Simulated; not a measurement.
# Dielectric function and optical constants of HgTe (Coloradoite), part 2 of 2

Aim: the dielectric function of HgTe (Coloradoite), and the optical constants that follow from it. The cell comes from an older database entry, whose edges can differ from later determinations, mostly by under a per cent.

DFT, PBE, plane-wave PAW, default files, scalar-relativistic, independent-particle optical response without local fields.

So far. Step 2 (Ground state and bands): There are states at the Fermi level within the smearing, so the occupations stay smeared and the carriers get a Drude term. The cell is left with a pressure of 4.6 GPa, as it stands unrelaxed at this level.

The database entry behind the starting cell differs from later determinations by our own check (about 0.5 % short), so it need not match the best structure at ambient conditions.

## 3. Spectrum

The spectrum is a sum over vertical transitions between filled and empty bands at the fixed density, so many empty bands are needed.

This step: DFT, PBE, plane-wave PAW, default files, scalar-relativistic, independent-particle optical response without local fields.

The input, input.yaml:

```yaml
crystal:
  lattice:
    - [0.0, 3.2145, 3.2145]
    - [3.2145, 0.0, 3.2145]
    - [3.2145, 3.2145, 0.0]
  atoms:
    - { symbol: Hg, position: [0.0, 0.0, 0.0] }
    - { symbol: Te, position: [0.75, 0.75, 0.75] }
kpoints:
  mp_grid: { grid: [8, 8, 8] }
scf:
  occupations: { method: fermi_dirac, width: 0.05 }
hamiltonian:
  xc: pbe
  pseudopotentials: { kind: paw }
output:
  optics:
    e_range: [0, 22]
    de: 0.05
    sigma: 0.15
    drude_damping: 0.1
    nscf_kmesh: { grid: [12, 12, 12] }
    bands: { spectra_wanted_up_to: 22 }
```

Launch:

```bash
dft run input.yaml --threads 4 --pin off --max-ram 8192MiB --backend cpu --events-out ev --progress --plain --runs-dir out
```

Numbers of over 12 decimals in the logs are rounded to 6 here.

Output:

```text
[...]
Crystal: 2 atoms, lattice volume = 66.431 Å³
Basis set: ecut = 420 eV, 1291 PW (Γ)
Bands: 22, of which v1, the nominal top of the filled ones, is band 18 counted from 1 (17 counted from 0)
Symmetry: 24 space group operations
[...]
k-points: 29 of 512 (time reversal used)
[...]
SCF iter   1: F=—  HF=-20793.656969 eV  |F-HF|=—  |Δ(HF+E_count)|=         —  Δρ=1.17e-3  dr2=1.91e-3  ethr=1.77e-3  ⟨swp⟩=6.2  Hψ=3045  notcnv=0
[...]
SCF iter   8: F=-20793.656907 eV  HF=-20793.656907 eV  |F-HF|=1.09e-11  |Δ(HF+E_count)|=  5.49e-10  Δρ=7.91e-8  dr2=2.45e-12  ethr=1.00e-12  ⟨swp⟩=4.0  Hψ=1737  notcnv=0
SCF 1 converged in 8 iterations: F = -20793.656907 eV  dr2 = 2.45e-12
[...]
NSCF: frozen V_eff on 72 k-points
output.optics: what the bands over the 57 summed would add to eps1, eps2 and the energy-loss function is held between a lower and an upper bound (6 Lanczos steps). eps1, eps2 and their loss function (loss_summed_bands) are given on every row as the summed bands alone make them. Along an axis, on a row where the two bounds hold the loss function to about 1 % of the greater of itself and 0.5 % of |1/eps|, its cell (loss_completed) is given, with the completed eps1 and eps2 that it is formed of (a cell that is left empty reads nan in the table and null in the record). The two bounds hold it so along every axis on all 440 rows up to 22.000 eV. [rest of the remark cut]
SCF converged after 8 iterations
Free energy (F): -20793.656907 eV
[...]
Internal energy: -20793.656353 eV  (E = F + TS)
E sigma→0 (E₀):  -20793.656630 eV
Entropy (-TS):   -0.000554 eV (-0.277 meV/atom)
Fermi energy:    9.053209 eV
[...]
--- Band table (eV; the first three rows and the last of 29) ---
  k-point 0: bands = [... 14 lower, 2.1073, 8.3248, 9.0039, 9.0039, 9.0039, 13.2215, 13.2215, 13.2215]
  k-point 1: bands = [... 14 lower, 2.1050, 7.1589, 8.8227, 8.8227, 9.6904, 13.1509, 13.4595, 13.4595]
  k-point 2: bands = [... 14 lower, 2.1060, 5.5980, 8.4420, 8.4420, 9.8903, 13.8705, 13.8705, 13.9288]
  k-point 28: bands = [... 14 lower, 2.7564, 3.3897, 6.2577, 6.3850, 12.1678, 13.6265, 14.3054, 15.1696]
```

Elapsed: 25 s, on 4 threads of Intel Xeon 6975P-C (Granite Rapids), shared host; peak memory 1.4 GiB.

Read-outs, printed or worked out from the files:

- main peak of the optical conductivity above 1 eV, first axis: 4.242 eV
- centre of weight of the strongest loss peak in the window: 13.63 eV
- Drude plasma energy, first axis: 0.3248 eV
- bands summed: 57
- spectra valid up to: 32.27 eV
- program's estimate of the k-sum error in Im epsilon: 0.04 %
- electrons in the f-sum: 26.53

The Im ε, any direction has structure finer than the step of the table below, so its rows give means over 0.5 eV, whole bins alone (the curve runs from 0.3 to 22 eV). Peaks (eV: height): 1.80: 14.6, 4.20: 14.5, 5.85: 9.92.

The Im ε, any direction by photon energy; means over each step:

photon energy (eV), Im ε, any direction and a bar:
```
      1.0        5.8 #############
      1.5       10.0 #######################
      2.0       13.1 ##############################
      2.5        9.3 #####################
      3.0        7.6 #################
      3.5        7.6 #################
      4.0       11.4 ##########################
      4.5       10.6 ########################
      5.0        7.5 #################
      5.5        7.1 ################
      6.0        8.4 ###################
      6.5        5.2 ###########
      7.0        3.8 ########
      7.5        2.8 #####
      8.0        2.1 ####
      8.5        2.2 ####
      9.0        2.3 ####
      9.5        2.2 ####
     10.0        1.4 ##
     10.5        1.0 #
     11.0        1.0 #
     11.5        1.1 ##
     12.0        1.0 #
     12.5        1.0 #
     13.0        0.8 #
     13.5        0.8 #
     14.0        0.7 #
     14.5        0.5 
     15.0        0.6 
     15.5        0.6 
     16.0        0.5 
     16.5        0.5 
     17.0        0.7 #
     17.5        0.8 #
     18.0        0.7 #
     18.5        0.6 
     19.0        0.5 
     19.5        0.5 
     20.0        0.5 
     20.5        0.4 
     21.0        0.5 
     21.5        0.5
```

Table of Re ε, any direction by photon energy:

```
photon energy (eV)  Re ε, any direction
               0.5                 15.7
               1.0                 15.1
               1.5                 15.9
               2.0                 7.26
               2.5                 4.99
               3.0                 5.17
               3.5                 6.11
               4.0                 7.63
               4.5                -1.33
               5.0               -0.384
               5.5                 1.24
               6.0                -2.68
               6.5                -3.01
               7.0                -2.42
               7.5                -2.25
               8.0               -0.986
               8.5               -0.774
               9.0               -0.580
               9.5                -1.07
              10.0                -1.05
              10.5               -0.499
              11.0               -0.207
              11.5               -0.117
              12.0               0.0511
              12.5              0.00997
              13.0               0.0515
              13.5                0.234
              14.0                0.133
              14.5                0.314
              15.0                0.506
              15.5                0.450
              16.0                0.565
              16.5                0.746
              17.0                0.755
              17.5                0.670
              18.0                0.566
              18.5                0.543
              19.0                0.592
              19.5                0.638
              20.0                0.621
              20.5                0.711
              21.0                0.754
              21.5                0.746
              22.0                0.729
```

The reflectivity at normal incidence, any direction has structure finer than the step of the table below, so its rows give means over 1 eV, whole bins alone (the curve runs from 0.3 to 22 eV). Peaks (eV: height): 1.8: 43.3, 4.3: 47.2, 6.3: 48.6, 10.2: 40.1.

Reflectivity at normal incidence, any direction against photon energy; means over each step:

```
photon energy (eV)  reflectivity at normal incidence, any direction (%)
                 1                                                 37.5
                 2                                                 40.1
                 3                                                 31.6
                 4                                                 39.0
                 5                                                 37.6
                 6                                                 43.7
                 7                                                 46.5
                 8                                                 37.7
                 9                                                 29.5
                10                                                 37.9
                11                                                 22.6
                12                                                 17.5
                13                                                 15.4
                14                                                 12.4
                15                                                 5.94
                16                                                 3.94
                17                                                 3.53
                18                                                 5.14
                19                                                 3.99
                20                                                 3.02
                21                                                 2.22
```

The loss function −Im 1/ε at q → 0, any direction by energy loss; read off at these points:

```
energy loss (eV)  loss function −Im 1/ε at q → 0, any direction
            0.50                                         0.0186
            1.00                                         0.0219
            1.50                                         0.0278
            2.00                                         0.0582
            2.50                                         0.0838
            3.00                                         0.0901
            3.50                                         0.0802
            4.00                                         0.0606
            4.50                                         0.0985
            5.00                                          0.132
            5.50                                          0.145
            6.00                                          0.107
            6.50                                          0.145
            7.00                                          0.188
            7.50                                          0.217
            8.00                                          0.395
            8.50                                          0.409
            9.00                                          0.417
            9.50                                          0.365
           10.00                                          0.452
           10.50                                          0.812
           11.00                                          0.950
           11.50                                          0.884
           12.00                                          0.996
           12.50                                          0.982
           13.00                                           1.26
           13.15                                           1.28
           13.50                                           1.15
           14.00                                           1.40
           14.35                                           1.59
           14.50                                           1.43
           15.00                                          0.979
           15.50                                           1.07
           16.00                                          0.876
           16.50                                          0.636
           17.00                                          0.661
           17.50                                          0.737
           18.00                                          0.862
           18.50                                          0.907
           18.65                                          0.939
           19.00                                          0.841
           19.50                                          0.774
           20.00                                          0.784
           20.50                                          0.627
           21.00                                          0.617
           21.50                                          0.606
           22.00                                          0.644
```

Values under 1 per cm are given as 1. Absorption coefficient, any direction against photon energy:

photon energy (eV), log10 absorption coefficient, any direction (1/cm) and a bar from the least value:
```
     1.00        4.9 
     2.00        5.6 #################
     3.00        5.6 ##################
     4.00        5.8 #######################
     5.00        6.0 ##########################
     6.00        6.2 ##############################
     7.00        6.1 #############################
     8.00        6.0 ###########################
     9.00        6.0 ###########################
    10.00        6.1 ############################
    11.00        5.9 #########################
    12.00        5.9 ########################
    13.00        5.9 ########################
    14.00        5.9 #######################
    15.00        5.7 ####################
    16.00        5.7 ###################
    17.00        5.8 ######################
    18.00        5.9 #######################
    19.00        5.8 #####################
    20.00        5.8 #####################
    21.00        5.8 #####################
    22.00        5.8 ######################
```

From ε follow the optical constants at some laser and lamp lines:

```
wavelength (nm)     n      k  R (%)     1/α
           1550  3.95  0.663   36.6  186 nm
           1064  4.00  0.803   37.6  105 nm
            800  4.17  1.246   41.0   51 nm
            633  3.43  1.987   41.8   25 nm
            450  2.69  1.518   32.4   24 nm
            405  2.68  1.394   30.8   23 nm
            308  3.27  1.819   39.3   13 nm
```

In reflection the computed colour is faintly yellow: x = 0.332, y = 0.345, luminous reflectivity 38 %.

## 4. Results

| Quantity | Value |
| --- | --- |
| gap on the path | 0 eV |
| main peak of the optical conductivity above 1 eV, first axis | 4.24 eV |
| Drude plasma energy, first axis | 0.325 eV |
| centre of weight of the strongest loss peak in the window, first axis | 13.6 eV |

What this shows: At this level (PBE, independent particles) HgTe is a semimetal or has a tiny gap, with few carriers whose number hangs on mesh and smearing, and a Drude plasma energy of 0.3 eV; it reflects 38 % at 550 nm. Along x the bare Drude plasma energy is 0.3 eV; Re ε first rises through zero at 5.21 eV, higher, since interband strength adds to the carriers'. Im ε is 6.7 there, so the loss peak at that energy is weak. The strongest loss structure up to 22 eV has its centre of weight at 13.6 eV; a free-electron gas of the 26.5 electrons in the f-sum would put its plasmon at 23.5 eV. In reflection the computed colour is faintly yellow: x = 0.332, y = 0.345, luminous reflectivity 38 %. In the base run ε includes the program's bounded estimate of what the bands above those summed add. The carriers' damping of 0.1 eV is typed, not computed; at 0.8 eV the carriers give 0 % of Im ε along the first axis; the rest comes from the sum over bands, which at low energy also holds close bands and the noise of the mesh. Spin-orbit coupling is left out although heavy atoms are present. Bands touch or overlap by little at this level, so the carriers are few and their weight hangs on smearing, mesh and functional. The Fermi-Dirac width of 0.05 eV acts as an electron temperature of 580 K in the carriers' term.

[Logs are printed without paths, hosts, clocks, repeated set-up lines and the standing remarks that a program may print on its own settings, such as how far it seeks lower states.]

[Hosts, paths, dates, database ids (printed as entryN), source tags and the programs' standing remarks are cut or masked in the printed files.]
